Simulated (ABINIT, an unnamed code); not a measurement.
# KI (Pm-3m): Bethe-Salpeter spectra with ABINIT, part 2 of 2

Wanted: excitons and ε₂ of KI (Pm-3m).

ABINIT 10.8.3.22 (patched build) and the unnamed code; LDA and many-body steps on it, plane waves. Known limits of the many-body steps: not at the basis limit; no spin-orbit coupling; coarse k mesh; bindings not settled in the k mesh.

So far. Step 9 (Dielectric constant by perturbation theory): The field response gives a mean ε∞ of 3.35, which the model screening below takes as its input. Step 11 (Empty states on the mesh, 4×4×4 mesh, 22 bands): On this mesh the gap is 3.290 eV.

### 12. Denser, shifted k mesh (4×4×4) (continued)

The ε₂ has structure finer than the step of the table below, so its rows give means over 0.5 eV, whole bins alone (the curve runs from 0 to 10.9 eV). Peaks (eV: height): BSE 4.80: 3.06, 5.90: 5.14, 6.70: 6.61, 7.90: 4.54, 9.60: 4.35; no electron-hole interaction 7.60: 8.83; Kohn-Sham, no shift 5.70: 8.93.

Mean over the three Cartesian directions of q; broadening 0.15 eV; transition window only. Limits: finite bands, cutoff and mesh; no spin-orbit coupling; exciton not shown settled in the k mesh. ε₂ against photon energy; means over each step:

```
photon energy (eV)      BSE  no electron-hole interaction  Kohn-Sham, no shift
               0.5  0.00706                       0.00434               0.0104
               1.0   0.0147                       0.00890               0.0220
               1.5   0.0238                        0.0140               0.0363
               2.0   0.0353                        0.0200               0.0566
               2.5   0.0515                        0.0273               0.0903
               3.0   0.0768                        0.0370                0.172
               3.5    0.124                        0.0507                0.679
               4.0    0.246                        0.0719                 1.16
               4.5     1.12                         0.111                 1.85
               5.0     2.56                         0.230                 3.48
               5.5     3.34                         0.866                 6.65
               6.0     4.69                          1.29                 6.86
               6.5     5.16                          2.21                 5.04
               7.0     4.66                          3.96                 5.06
               7.5     3.49                          7.57                 4.19
               8.0     3.92                          6.01                 3.25
               8.5     2.92                          5.16                 2.98
               9.0     3.27                          4.79                 1.58
               9.5     3.78                          4.00                0.870
              10.0     2.62                          3.17                0.429
              10.5     1.39                          2.64                0.197
```

### 13. Empty states on the mesh, 4×4×4 mesh, 22 bands

This step: DFT, LDA, plane waves, norm-conserving pseudopotentials.

Contents of run.abi:

```
acell 3*1.0 Angstrom
rprim 
  4.291196660000 0.000000000000 0.000000000000
  0.000000000000 4.291196660000 0.000000000000
  0.000000000000 0.000000000000 4.291196660000
ntypat 2
znucl 19 53
natom 2
typat 1 2
xred 
  0.000000000000 0.000000000000 0.000000000000
  0.500000000000 0.500000000000 0.500000000000
pp_dirpath "pseudos"
pseudos "K.upf, I.upf"
ecut 32
ngkpt 4 4 4
nshiftk 1
shiftk 0.11 0.21 0.31
kptopt 3
chksymbreak 0
iscf -2
irdden 1
istwfk *1
nband 22
nbdbuf 4
tolwfr 1e-09
nstep 60
prtvol 0
indata_prefix "in"
outdata_prefix "out"
tmpdata_prefix "tmp"
```

Started as:

```
> abinit run.abi > log
```

Numbers from this step:

```yaml
gap: 3.290 eV
k_of_the_valence_top: 0.0275, -0.4475, -0.4225
k_of_the_conduction_bottom: 0.0275, 0.0525, 0.0775
least_direct_gap: 3.627 eV
k_points_computed: 64
lowest_point_of_the_top_converged_band_above_the_valence_top: 9.658 eV
```

On this mesh the gap is 3.290 eV.

### 14. Denser, shifted k mesh (4×4×4)

This step: Bethe-Salpeter equation on LDA with a scissors shift, plane waves, norm-conserving pseudopotentials.

run.abi: that of step 13 with these lines changed.

```diff
@@ -20,10 +20,23 @@
 chksymbreak 0
-iscf -2
+istwfk *1
+occopt 1
+irdwfk 1
+optdriver 99
+bs_calctype 1
+mbpt_sciss 1.868 eV
+bs_loband 6
+nband 14
+bs_exchange_term 1
+bs_coulomb_term 21
+bs_coupling 0
+bs_algorithm 2
+bs_freq_mesh 0 11 0.1 eV
+zcut 0.15 eV
+ecuteps 3
+ecutwfn 16
+inclvkb 2
+mdf_epsinf 3.35
 irdden 1
-istwfk *1
-nband 22
-nbdbuf 4
-tolwfr 1e-09
-nstep 60
-prtvol 0
+bs_haydock_niter 300
+bs_haydock_tol -0.02 0
 indata_prefix "in"
```

Started as:

```
> abinit run.abi > log
```

Numbers from this step:

* direct gap of the transition levels: 5.495 eV
* transitions in the window: 1152
* Coulomb term of one mesh cell: 0.7117 eV

### 15. Negative scissors

run.abi: that of step 14 with these lines changed.

```diff
@@ -15,6 +15,6 @@
 ecut 32
-ngkpt 4 4 4
+ngkpt 2 2 2
 nshiftk 1
-shiftk 0.11 0.21 0.31
-kptopt 3
+shiftk 0 0 0
+kptopt 1
 chksymbreak 0
@@ -25,18 +25,15 @@
 bs_calctype 1
-mbpt_sciss 1.868 eV
+mbpt_sciss -3.0 eV
 bs_loband 6
-nband 14
+nband 11
 bs_exchange_term 1
-bs_coulomb_term 21
+bs_coulomb_term 11
 bs_coupling 0
-bs_algorithm 2
-bs_freq_mesh 0 11 0.1 eV
+bs_algorithm 1
+bs_freq_mesh 0 3 0.05 eV
 zcut 0.15 eV
-ecuteps 3
+ecuteps 3.6
 ecutwfn 16
 inclvkb 2
-mdf_epsinf 3.35
-irdden 1
-bs_haydock_niter 300
-bs_haydock_tol -0.02 0
+irdscr 1
 indata_prefix "in"
```

Started as:

```
> abinit run.abi > log
```

The run ended normally, though the input holds a fault or crude settings.

The fault put into this input: negative scissors.

### 16. The runs together

```csv
run,mesh,transitions,broadening (eV),direct gap (eV),lowest state (eV),binding (eV),mesh cell's term (eV),tallest peak (eV),height
excitons,2×2×2,96,0.15,5.220,4.243,0.977,1.051,4.20,18.1
triplet (no exchange term),2×2×2,72,0.15,5.220,4.125,1.096,1.051,-,-
beyond Tamm-Dancoff,2×2×2,72,0.15,5.220,4.240,0.980,1.051,4.25,18.1
RPA with local fields (no direct term),2×2×2,96,0.15,5.220,-,-,-,7.50,21.3
model screening,2×2×2,96,0.15,5.220,-,-,1.423,4.00,15.6
"denser, shifted k mesh (4×4×4)",4×4×4,1152,0.15,5.495,-,-,0.712,6.70,6.61
"denser, shifted k mesh (4×4×4)",4×4×4,1152,0.15,5.495,-,-,0.712,6.70,6.61
```

### 17. Results

```json
{
 "excitons": "lowest state 4.243 eV (not settled in the k mesh)",
 "triplet (no exchange term)": "lowest state 4.125 eV (not settled in the k mesh)",
 "beyond Tamm-Dancoff": "lowest state 4.240 eV (not settled in the k mesh)",
 "RPA with local fields (no direct term)": "tallest peak 7.5 eV",
 "model screening": "tallest peak 4.0 eV",
 "denser, shifted k mesh (4×4×4)": "tallest peak 6.7 eV"
}
```

In words: On the 2×2×2 mesh the lowest exciton lies at 4.243 eV, 0.977 eV below the direct gap; one cell of the mesh carries a screened Coulomb term of 1.05 eV, so this binding is not shown settled. Triplet (no exchange term), against «excitons (2×2×2)»: the lowest state moves by −0.119 eV (keys changed: nband, bs_exchange_term and bs_freq_mesh). Triplets are dark. Beyond Tamm-Dancoff, against «excitons (2×2×2)»: the lowest state stays within 0.01 eV (keys changed: nband, bs_coupling and bs_freq_mesh). RPA with local fields (no direct term), against «excitons (2×2×2)»: the tallest peak goes from 4.20 eV to 7.50 eV (keys changed: bs_coulomb_term, bs_algorithm, bs_haydock_niter and bs_haydock_tol). Model screening, against «excitons (2×2×2)»: the tallest peak goes from 4.20 eV to 4.00 eV (keys changed: bs_coulomb_term, bs_algorithm, irdscr, mdf_epsinf, irdden, bs_haydock_niter and bs_haydock_tol). Denser, shifted k mesh (4×4×4), against «model screening (2×2×2)»: the tallest peak goes from 4.00 eV to 6.70 eV (keys changed: ngkpt, shiftk, kptopt, nband, ecuteps and the band window). Denser, shifted k mesh (4×4×4), against «denser, shifted k mesh (4×4×4)»: the tallest peak stays. For «beyond Tamm-Dancoff» the program prints the energy to 0.01 eV alone, so further digits and smaller shifts mean nothing. A rigid shift treats all transitions alike. In the G0W0 table the openings from the upper filled bands to the empty bands at the same k run from +1.84 to +2.45 eV (median +2.10), where the shift is +1.87 eV, so peaks stand off by such differences. Lines within a few meV of each other can be one level split by numerical noise, or distinct levels. Screening is static and electronic alone, and only transitions inside the band window count. The 2×2×2 mesh is coarse for this cell, which bears on the long-range parts of exchange and screening. The many-body steps are scalar-relativistic: spin-orbit coupling is not in them.

[Paths, hosts, dates, memory and timing lines, banners, echoed tables and standing remarks are left out of the program output.]

[Logs are printed without paths, hosts, clocks, repeated set-up lines and the standing remarks that a program may print on its own settings, such as how far it seeks lower states.]

[Runs of the session that timed out or met a known fault of the program may be left out.]

[Hosts, paths, dates, database ids (printed as entryN), source tags and the programs' standing remarks are cut or masked in the printed files.]

[G0W0 gaps are taken among the corrected bands and points alone; a level outside them can change the order at an edge.]

[Where the unnamed code stands beside ABINIT at settings called matched, ABINIT's density can come from a denser mesh and the files from another edition; pairs whose starting gaps differed by over 0.03 eV were left out, so agreement reads better than it is.]
